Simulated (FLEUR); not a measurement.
# E(M) of HRh, part 3 of 3

How stiff is the moment of HRh, and are there other minima?

FLEUR MaX-R8.1; PBEsol; all-electron FLAPW, Dirac cores, scalar-relativistic bands.

So far. Step 5 (Moment fixed at 0.2 μB): Its energy lies +0.2 meV a cell from the free run's.

### Step 6. Moment fixed at 0.3 μB

The input, inp.xml:

```
<?xml version="1.0" encoding="UTF-8" standalone="no"?>
<fleurInput fleurInputVersion="0.39">
   <comment>
      HRh
   </comment>
   <calculationSetup>
      <cutoffs Kmax="4.02" Gmax="12.1" GmaxXC="12.1" numbands="0"/>
      <scfLoop itmax="90" minDistance="0.00002" maxIterBroyd="15" imix="Anderson" alpha="0.05" precondParam="0.0" spinf="2.0" sdNocoIR="T"/>
      <coreElectrons ctail="T" frcor="F" kcrel="0" coretail_lmax="0"/>
      <xcFunctional name="PBEs" relativisticCorrections="F"/>
      <magnetism jspins="2" fixed_moment="0.3"/>
      <soc l_soc="F" theta="0.0" phi="0.0" spav="F"/>
      <expertModes spex="0" secvar="F"/>
      <geometryOptimization l_f="F" forcealpha="1.0" forcemix="BFGS" epsdisp="0.00001" epsforce="0.00001"/>
      <ldaU l_linMix="F" mixParam="0.05" spinf="1.0"/>
   </calculationSetup>
   <cell>
      <bzIntegration valenceElectrons="16.0" mode="hist" fermiSmearingEnergy="0.00110248">
         <kPointListSelection listName="default-1"/>
         <xi:include xmlns:xi="http://www.w3.org/2001/XInclude" href="kpts.xml"> </xi:include>
      </bzIntegration>
      <xi:include xmlns:xi="http://www.w3.org/2001/XInclude" href="sym.xml"> </xi:include>
      <bulkLattice scale="1.0">
         <bravaisMatrix>
            <row-1>    0.0000000000000000     3.8030339181432549     3.8030339181432549</row-1>
            <row-2>    3.8030339181432549     0.0000000000000000     3.8030339181432549</row-2>
            <row-3>    3.8030339181432549     3.8030339181432549     0.0000000000000000</row-3>
         </bravaisMatrix>
      </bulkLattice>
   </cell>
   <atomSpecies>
      <species name="Hydrogen (H)" element="H" atomicNumber="1">
         <mtSphere radius="1.12" gridPoints="371" logIncrement="0.022"/>
         <atomicCutoffs lmax="6" lnonsphr="4"/>
         <electronConfig flipSpins="F">
            <coreConfig></coreConfig>
            <valenceConfig>(1s1/2)</valenceConfig>
            <stateOccupation state="(1s1/2)" spinUp="0.500000" spinDown="0.500000"/>
         </electronConfig>
         <energyParameters s="1" p="2" d="3" f="4"/>
      </species>
      <species name="Rhodium (R1.001" element="Rh" atomicNumber="45">
         <mtSphere radius="2.58" gridPoints="853" logIncrement="0.015"/>
         <atomicCutoffs lmax="10" lnonsphr="8"/>
         <electronConfig flipSpins="F">
            <coreConfig>(1s1/2) (2s1/2) (2p1/2) (2p3/2) (3s1/2) (3p1/2) (3p3/2) (4s1/2) (3d3/2) (3d5/2)</coreConfig>
            <valenceConfig>(4p1/2) (4p3/2) (5s1/2) (4d3/2) (4d5/2)</valenceConfig>
            <stateOccupation state="(5s1/2)" spinUp="0.5" spinDown="0.5"/>
            <stateOccupation state="(4d3/2)" spinUp="1.6" spinDown="1.6"/>
            <stateOccupation state="(4d5/2)" spinUp="2.9005" spinDown="1.8995"/>
         </electronConfig>
         <energyParameters s="5" p="5" d="4" f="4"/>
         <lo type="SCLO" l="1" n="4" eDeriv="0"/>
      </species>
   </atomSpecies>
   <atomGroups>
      <atomGroup species="Hydrogen (H)">
         <relPos label="                   1">1.000/2.000 1.000/2.000 1.000/2.000</relPos>
         <force calculate="T" relaxXYZ="TTT"/>
      </atomGroup>
      <atomGroup species="Rhodium (R1.001">
         <relPos label="                   2">.0000000000 .0000000000 .0000000000</relPos>
         <force calculate="T" relaxXYZ="TTT"/>
      </atomGroup>
   </atomGroups>
   <output dos="F" band="F" slice="F">
      <bandDOS minEnergy="-.5*Htr" maxEnergy="0.5*Htr" sigma="0.015" storeEVData="T"/>
      <plotting iplot="0" polar="F">
         <plot TwoD="T" vec1="  1.0  0.0  0.0" vec2="  0.0  1.0  0.0" vec3="  0.0  0.0  1.0" zero="  0.0  0.0  0.0" file="plot"/>
      </plotting>
      <moessbauerParams electricFieldGradient="F" isomerShift="F" coreHyperfine="F" valenceHyperfine="F"/>
   </output>
</fleurInput>
```

Command:

```bash
$ OMP_NUM_THREADS=1 mpirun -n 4 fleur_MPI > fleur.log
```

The program printed:

```text
[banner, memory and clock lines left out]
Welcome to FLEUR        (www.flapw.de)
      MaX-Release 8.1          (www.max-centre.eu)

 ========== k-point set info ==========
 Selected k-point list: default-1
 k-point list type: mesh
 12 x 12 x 12
 Number of k points: 72

 [... set-up left out ...]
 Iteration:     1   Distance:       6.07904613 me/bohr^3
Nuclear radius smaller than smallest radial mesh point for atom type 1 -- skipping its core isomer shift
 Iteration:     2   Distance:       5.79834612 me/bohr^3
[...]
<sumOfEigenvalues value="    -2850.8380730386">
               <coreElectrons value="-2846.1673485838"/>
               <valenceElectrons value="-4.6707244548"/>
            </sumOfEigenvalues>
         [... left out ...]
            <freeEnergy value="-4783.4876349268"/>
            <extrapolationTo0K value="-4783.4875285971"/>
         </totalEnergy>
         <densityConvergence units="me/bohr^3">
            <chargeDensity spin="1" distance="0.0000044157"/>
            <chargeDensity spin="2" distance="0.0000031929"/>
            <overallChargeDensity distance="0.0000034325"/>
            <spinDensity distance="0.0000068996"/>
         </densityConvergence>
      </iteration>
```

It took 11 s on 4 MPI ranks of Intel Xeon Platinum 8259CL at 2.50GHz (Skylake/Cascade Lake), shared host; peak memory 0.26 GiB.

Read from the output:

```yaml
magnetization: 0.3 μB
```

Its energy lies +0.8 meV a cell from the free run's.

### Step 7. An attempt with other settings

A slip in the input shows what the program catches and what it lets pass.

The input, inp.xml:

```
<?xml version="1.0" encoding="UTF-8" standalone="no"?>
<fleurInput fleurInputVersion="0.39">
   <comment>
      HRh
   </comment>
   <calculationSetup>
      <cutoffs Kmax="4.02" Gmax="12.1" GmaxXC="12.1" numbands="0"/>
      <scfLoop itmax="75" minDistance="0.00002" maxIterBroyd="15" imix="Anderson" alpha="0.05" precondParam="0.0" spinf="2.0" sdNocoIR="T"/>
      <coreElectrons ctail="T" frcor="F" kcrel="0" coretail_lmax="0"/>
      <xcFunctional name="PBEs" relativisticCorrections="F"/>
      <magnetism jspins="2"/>
      <soc l_soc="F" theta="0.0" phi="0.0" spav="F"/>
      <expertModes spex="0" secvar="F"/>
      <geometryOptimization l_f="F" forcealpha="1.0" forcemix="BFGS" epsdisp="0.00001" epsforce="0.00001"/>
      <ldaU l_linMix="F" mixParam="0.05" spinf="1.0"/>
   </calculationSetup>
   <cell>
      <bzIntegration valenceElectrons="16.0" mode="hist" fermiSmearingEnergy="0.00110248">
         <kPointListSelection listName="mesh"/>
         <xi:include xmlns:xi="http://www.w3.org/2001/XInclude" href="kpts.xml"> </xi:include>
      </bzIntegration>
      <xi:include xmlns:xi="http://www.w3.org/2001/XInclude" href="sym.xml"> </xi:include>
      <bulkLattice scale="1.0">
         <bravaisMatrix>
            <row-1>    0.0000000000000000     3.8030339181432549     3.8030339181432549</row-1>
            <row-2>    3.8030339181432549     0.0000000000000000     3.8030339181432549</row-2>
            <row-3>    3.8030339181432549     3.8030339181432549     0.0000000000000000</row-3>
         </bravaisMatrix>
      </bulkLattice>
   </cell>
   <atomSpecies>
      <species name="Hydrogen (H)" element="H" atomicNumber="1">
         <mtSphere radius="1.12" gridPoints="371" logIncrement="0.022"/>
         <atomicCutoffs lmax="6" lnonsphr="4"/>
         <electronConfig flipSpins="F">
            <coreConfig></coreConfig>
            <valenceConfig>(1s1/2)</valenceConfig>
            <stateOccupation state="(1s1/2)" spinUp="0.500000" spinDown="0.500000"/>
         </electronConfig>
         <energyParameters s="1" p="2" d="3" f="4"/>
      </species>
      <species name="Rhodium (R1.001" element="Rh" atomicNumber="45">
         <mtSphere radius="2.58" gridPoints="853" logIncrement="0.015"/>
         <atomicCutoffs lmax="10" lnonsphr="8"/>
         <electronConfig flipSpins="F">
            <coreConfig>(1s1/2) (2s1/2) (2p1/2) (2p3/2) (3s1/2) (3p1/2) (3p3/2) (4s1/2) (3d3/2) (3d5/2)</coreConfig>
            <valenceConfig>(4p1/2) (4p3/2) (5s1/2) (4d3/2) (4d5/2)</valenceConfig>
            <stateOccupation state="(5s1/2)" spinUp="0.5" spinDown="0.5"/>
            <stateOccupation state="(4d3/2)" spinUp="1.6" spinDown="1.6"/>
            <stateOccupation state="(4d5/2)" spinUp="2.9005" spinDown="1.8995"/>
         </electronConfig>
         <energyParameters s="5" p="5" d="4" f="4"/>
         <lo type="SCLO" l="1" n="4" eDeriv="0"/>
      </species>
   </atomSpecies>
   <atomGroups>
      <atomGroup species="Hydrogen (H)">
         <relPos label="                   1">1.000/2.000 1.000/2.000 1.000/2.000</relPos>
         <force calculate="T" relaxXYZ="TTT"/>
      </atomGroup>
      <atomGroup species="Rhodium (R1.001">
         <relPos label="                   2">.0000000000 .0000000000 .0000000000</relPos>
         <force calculate="T" relaxXYZ="TTT"/>
      </atomGroup>
   </atomGroups>
   <output dos="F" band="F" slice="F">
      <bandDOS minEnergy="-.5*Htr" maxEnergy="0.5*Htr" sigma="0.015" storeEVData="T"/>
      <plotting iplot="0" polar="F">
         <plot TwoD="T" vec1="  1.0  0.0  0.0" vec2="  0.0  1.0  0.0" vec3="  0.0  0.0  1.0" zero="  0.0  0.0  0.0" file="plot"/>
      </plotting>
      <moessbauerParams electricFieldGradient="F" isomerShift="F" coreHyperfine="F" valenceHyperfine="F"/>
   </output>
</fleurInput>
```

The input, crystal.txt:

```
HRh
&input film=F cartesian=F /
0.00000000000  2.01247888180  2.01247888180
2.01247888180  0.00000000000  2.01247888180
2.01247888180  2.01247888180  0.00000000000
1.8897261246
1.0 1.0 1.0

2
1 0.50000000000  0.50000000000  0.50000000000
45 0.00000000000  0.00000000000  0.00000000000 : 1.001

&kpt div1=12 div2=12 div3=12 gamma=T /
```

Command:

```bash
$ OMP_NUM_THREADS=1 inpgen -f crystal.txt > inpgen.log  # inp.xml is then edited as shown
$ OMP_NUM_THREADS=4 fleur_MPI > fleur.log
```

The program printed:

```text
Welcome to FLEUR        (www.flapw.de)
      MaX-Release 8.1          (www.max-centre.eu)
**************FLEUR-Error*****************
Error message: No kPointList named: mesh found.
Error from PE:0/1
*****************************************
```

Wall time 2.6 s (1 MPI rank); peak memory 0.08 GiB.

The program refused the input before any cycle.

The program's message: “No kPointList named: mesh found.”

The fault in the input: a k list that isn't there.

listName must name a list in kpts.xml.

### Step 8. E(M)

The other moments were run in the same way.

Table of energy over the lowest by total spin moment:

```
total spin moment (μB a cell)  energy over the lowest (meV a cell)
                        0.000                               5.0e-4
                        0.000                                    0
                        0.100                               0.0331
                        0.200                                0.189
                        0.300                                0.840
                        0.400                                 2.78
                        0.500                                 6.18
                        0.600                                 10.5
```

The moment, largest sphere moment by total spin moment:

```
total spin moment (μB a cell)  moment, largest sphere moment (μB)
                        0.000                                   0
                        0.000                              2.0e-5
                        0.100                               0.103
                        0.200                               0.205
                        0.300                               0.307
                        0.400                               0.408
                        0.500                               0.510
                        0.600                               0.611
```

### Step 9. Results

```
moment of the free run     : 2.1e-5 μB a cell
moment of the lowest point : 2.1e-5 μB a cell
energy of the spinless run : 5.0e-4 meV a cell over the lowest
```

The curve is lowest at zero moment. The free run fell to the same state without moments. Opposed orders, which also have no total moment, were not run.

[Logs and program files are shortened in this print: banners, set-up blocks, solver, clock and traceback lines can be left out without a mark of their own.]

[Logs are printed without paths, hosts, clocks, repeated set-up lines and the standing remarks that a program may print on its own settings, such as how far it seeks lower states.]

[Hosts, paths, dates, database ids (printed as entryN), source tags and the programs' standing remarks are cut or masked in the printed files.]

[Where a cell is said to come from a database of computed structures, the database is the Materials Project.]
